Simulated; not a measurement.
# Tc of YbAs (Fm-3m) from its phonons, part 2 of 2

Each step names its level of theory.

So far, log mean phonon energy ħω_log (meV): step 2 (electron–phonon run: PBEsol at its own relaxed cell) 13.1; step 3 (PBE) 13.0.

## (4) Electron–phonon run: finite displacements

Level of this step: DFT PBE, scalar-relativistic, plane waves, PAW; PAW set soft_1.

Finite displacements in a supercell are the other road to force constants and couplings; here with the base functional.

input.yaml reads:

```yaml
crystal:
  lattice:
    - [0.0, 2.9027592354, 2.9027592354]
    - [2.9027592354, 0.0, 2.9027592354]
    - [2.9027592354, 2.9027592354, 0.0]
  atoms:
    - { symbol: Yb, position: [0.0, 0.0, 0.0] }
    - { symbol: As, position: [0.5, 0.5, 0.5] }
kpoints:
  mp_grid: { grid: [12, 12, 12] }
hamiltonian:
  xc: pbe
  pseudopotentials: { kind: paw, paw: { folder: soft_1 } }
scf:
  occupations: { method: methfessel_paxton, width: 0.2 }
output:
  eigenvalues: true
phonons:
  method: fd
  supercell: [4, 4, 4]
  temperatures: { t_max: 1000, t_step: 50 }
  qpath:
    path:
      - [[0.0, 0.0, 0.0], [0.5, 0.0, 0.5], [0.625, 0.25, 0.625]]
      - [[0.375, 0.375, 0.75], [0.0, 0.0, 0.0], [0.5, 0.5, 0.5], [0.5, 0.25, 0.75], [0.5, 0.0, 0.5]]
    npoints: 6
  electrical_resistivity:
    mesh: [16, 16, 16]
    temperatures: [20.0, 50.0, 80.0, 100.0, 150.0, 200.0, 273.0, 300.0, 400.0, 500.0, 600.0, 800.0]
  superconductivity: { mesh: [16, 16, 16], eliashberg_equations: false }
```

The run is started by

```sh
> dft run input.yaml --threads 16 --pin off --max-ram 92160MiB --backend cuda --events-out ev --progress --plain --runs-dir out --max-vram 78GiB
```

Numbers of over 12 decimals in the logs are rounded to 6 here.

The log of the run:

```text
[...]
Crystal: 128 atoms, lattice volume = 3130.711 Å³
Basis set: ecut = 420 eV, 61239 PW (Γ), exchange–correlation on 240×240×240 points (8 copies of the dense FFT grid, shifted against one another)
Bands: 1536, of which v1, the nominal top of the filled ones, is band 1248 counted from 1 (1247 counted from 0)
Symmetry: 3072 space group operations
k-points: 4 of 27
[...]
SCF iter   1: F=—  HF=-1193838.461117 eV  |F-HF|=—  |Δ(HF+E_count)|=         —  Δρ=9.82e-9  dr2=2.39e-12  ethr=1.00e-12  ⟨swp⟩=3.0  Hψ=15123  notcnv=0
[...]
SCF iter   2: F=-1193838.461117 eV  HF=-1193838.461117 eV  |F-HF|=4.66e-10  |Δ(HF+E_count)|=    0.00e0  S|Δr|=    0.00e0  Δρ=4.41e-9  dr2=5.41e-13  ethr=1.00e-12  ⟨swp⟩=3.2  Hψ=14741  notcnv=0
SCF 1 converged in 2 iterations: F = -1193838.461117 eV  dr2 = 5.41e-13
[...]
Symmetry: 8 space group operations
k-points: 6 of 27 (time reversal used)
[...]
iter 1 solved again at ethr=2.71e-9 eV; its pass at ethr=3.10e-3 eV (dr2=6.76e-5 eV) is discarded
[...]
SCF iter  19: F=-1193838.461098 eV  HF=-1193838.461098 eV  |F-HF|=2.33e-10  |Δ(HF+E_count)|=  4.66e-10  S|Δr|=    0.00e0  Δρ=9.14e-9  dr2=1.40e-12  ethr=1.00e-12  ⟨swp⟩=7.3  Hψ=52295  notcnv=0
SCF 2 converged in 19 iterations: F = -1193838.461098 eV  dr2 = 1.40e-12
[...]
SCF iter  19: F=-1193838.461101 eV  HF=-1193838.461101 eV  |F-HF|=2.33e-10  |Δ(HF+E_count)|=    0.00e0  S|Δr|=    0.00e0  Δρ=6.85e-9  dr2=1.32e-12  ethr=1.00e-12  ⟨swp⟩=7.7  Hψ=54658  notcnv=0
SCF 3 converged in 19 iterations: F = -1193838.461101 eV  dr2 = 1.32e-12
[...]
Crystal: 2 atoms, lattice volume = 48.917 Å³
Basis set: ecut = 420 eV, 941 PW (Γ), exchange–correlation on 60×60×60 points (8 copies of the dense FFT grid, shifted against one another)
Bands: 24, of which v1, the nominal top of the filled ones, is band 20 counted from 1 (19 counted from 0)
[...]
SCF iter   1: F=—  HF=-18654.223163 eV  |F-HF|=—  |Δ(HF+E_count)|=         —  Δρ=1.02e-1  dr2=5.03e0  ethr=3.10e-3  ⟨swp⟩=5.4  Hψ=8117  notcnv=0
[...]
SCF iter   2: F=—  HF=-18653.814990 eV  |F-HF|=—  |Δ(HF+E_count)|=   4.08e-1  S|Δr|=    0.00e0  Δρ=3.52e-2  dr2=7.82e-1  ethr=3.10e-3  ⟨swp⟩=2.9  Hψ=3295  notcnv=0
[...]
SCF 4 converged in 14 iterations: F = -18653.725955 eV  dr2 = 1.42e-11
[...]
SCF converged after 2 iterations
[...]
vibrations of 64 cells: unjudged by the run; compare a larger repeat
[...]
--- Superconductivity: potentials and phonons of a 4×4×4 supercell ---
[...]
mesh         λ    ħω_log (meV)  μ* declared at (meV)
       16×16×16    0.1642          12.365               14.703
          8×8×8    0.1315          12.209               14.491
          4×4×4    0.0961          12.729               14.421
  λ by the species' shares of the modes' patterns: Yb 0.0748, As 0.0893
[...]
0.08      0.000         0.000             -             -             -             -              -
      0.10      0.000         0.000             -             -             -             -              -
      0.12      0.000         0.000             -             -             -             -              -
      0.13      0.000         0.000             -             -             -             -              -
      0.14      0.000         0.000             -             -             -             -              -
      0.16          -             -             -             -             -             -              -
      0.20          -             -             -             -             -             -              -
[...]
vibrations of 64 cells: unjudged by the run; compare a larger repeat
[...]
```

It took 2.7 min on 1 × NVIDIA GB200 with 16 threads of Arm Neoverse V2, shared host; peak memory 9.7 GiB; 15 min of CPU time.

Numbers from this step:

| Property | Result |
| --- | --- |
| volume per atom | 24.46 Å³/atom |
| zero point energy | 0.04186 eV/cell |
| highest frequency, solved or plainly interpolated | 165.1 cm⁻¹ |
| Debye temperature (second moment) | 222 K |
| resistivity at 300 K | 12.49 μΩ cm |
| coupling constant λ | 0.1642 |
| density of states at the Fermi level | 1.703 states/eV a spin and cell |
| log mean phonon energy ħω_log | 12.36 meV |
| transport coupling constant λ_tr | 0.1858, 0.1858, 0.1858 (xx, yy, zz) |
| Drude plasma energy | 3.992, 3.992, 3.992 eV (xx, yy, zz) |
| resistivity times mean free path | 9.459, 9.459, 9.459 × 10⁻¹⁶ Ω m² (xx, yy, zz) |
| second-moment phonon energy ħω₂ | 14.70 meV |
| coupling λ by branch | 0.0308, 0.0248, 0.0204, 0.0402, 0.0278, 0.0203 (branches by rank of frequency) |

An empty cell: under 1 mK by a formula, or no transition down to the floor of the Eliashberg search. Transition temperatures:

```tsv
μ*	McMillan Tc (K)	Allen–Dynes Tc (K)
0.08	-	-
0.1	-	-
0.12	-	-
0.13	-	-
0.14	-	-
0.16	-	-
0.2	-	-
```

The Eliashberg function α²F has structure finer than the step of the table below, so its rows give means over 0.5 meV, whole bins alone (the curve runs from 0.08 to 20.4 meV). Peaks (meV: height): α²F 12.24: 0.0658, 16.55: 0.223, 19.75: 0.533; α²F tr 12.24: 0.09, 16.55: 0.317, 19.75: 0.485.

Table of Eliashberg function α²F by phonon energy; means over each step:

```tsv
phonon energy (meV)	α²F	α²F tr
0.5	3.0e-6	0
1.0	1.3e-4	2.6e-5
1.5	0.00101	2.5e-4
2.0	0.00185	6.3e-4
2.5	0.00304	0.00160
3.0	0.00390	0.00253
3.5	0.00490	0.00373
4.0	0.00575	0.00489
4.5	0.00647	0.00587
5.0	0.00738	0.00697
5.5	0.00843	0.00794
6.0	0.0104	0.00962
6.5	0.0141	0.0123
7.0	0.0244	0.0210
7.5	0.0423	0.0371
8.0	0.0455	0.0435
8.5	0.0511	0.0536
9.0	0.0532	0.0606
9.5	0.0581	0.0686
10.0	0.0524	0.0616
10.5	0.0511	0.0624
11.0	0.0455	0.0570
11.5	0.0362	0.0422
12.0	0.0555	0.0724
12.5	0.0481	0.0695
13.0	0.0198	0.0313
13.5	0.00423	0.00754
14.0	8.6e-5	1.6e-4
14.5	0	0
15.0	0	0
15.5	0	0
16.0	0.0311	0.0419
16.5	0.191	0.267
17.0	0.180	0.239
17.5	0.181	0.233
18.0	0.182	0.228
18.5	0.183	0.224
19.0	0.196	0.217
19.5	0.311	0.301
20.0	0.143	0.133
```

The Eliashberg function α²F has structure finer than the step of the table below, so its rows give means over 1 meV, whole bins alone (the curve runs from 0.08 to 20.4 meV). Peaks (meV: height): α²F 12.2: 0.0658, 16.6: 0.223, 19.8: 0.533; Yb 9.5: 0.0498, 12.2: 0.0607, 19.8: 0.149; As 16.6: 0.210, 19.8: 0.384.

Eliashberg function α²F against phonon energy; means over each step:

```tsv
phonon energy (meV)	α²F	Yb	As
1	2.3e-4	1.6e-4	6.7e-5
2	0.00197	0.00136	6.0e-4
3	0.00393	0.00273	0.00118
4	0.00574	0.00401	0.00174
5	0.00738	0.00520	0.00219
6	0.0106	0.00755	0.00304
7	0.0263	0.0191	0.00719
8	0.0460	0.0341	0.0119
9	0.0547	0.0420	0.0127
10	0.0531	0.0436	0.00958
11	0.0434	0.0379	0.00548
12	0.0520	0.0471	0.00486
13	0.0214	0.0198	0.00158
14	5.7e-4	5.5e-4	2.1e-5
15	0	0	0
16	0.0608	0.00241	0.0584
17	0.183	0.0170	0.166
18	0.185	0.0274	0.157
19	0.205	0.0476	0.157
```

## (5) Outcome

- meshes: supercell 4×4×4, k 12×12×12, scattering 16×16×16
- coupling constant λ: 0.164
- log mean phonon energy ħω_log: 12.4 meV

What this shows: In the last run (PBE, finite displacements, supercell 4×4×4, k 12×12×12, scattering 16×16×16), with λ = 0.16 and ħω_log = 12.4 meV, Tc at μ* = 0.13 is under 1 mK by the formulas. In that run Allen and Dynes's formula gives no transition above 0.05 K at μ* = 0.10 or more. By the run's own test λ is not converged in the fine mesh: it moves by 20 % between the two finest. The run's transport test calls it not converged in the mesh; ρ(300 K) moves by 9 % in the component that moves most. Over the runs, λ takes the values 0.161, 0.156 and 0.164, in the order shown. In this family the pairing and the mass enhancement may come from spin or valence fluctuations and not from phonons. μ* is a typed number, phonons are harmonic, and spin fluctuations are left out; with λ this near or under μ*(1 + 0.62 λ), the formulas give Tc only to its order of magnitude, or none.

[Logs are printed without paths, hosts, clocks, repeated set-up lines and the standing remarks that a program may print on its own settings, such as how far it seeks lower states.]

[Hosts, paths, dates, database ids (printed as entryN), source tags and the programs' standing remarks are cut or masked in the printed files.]
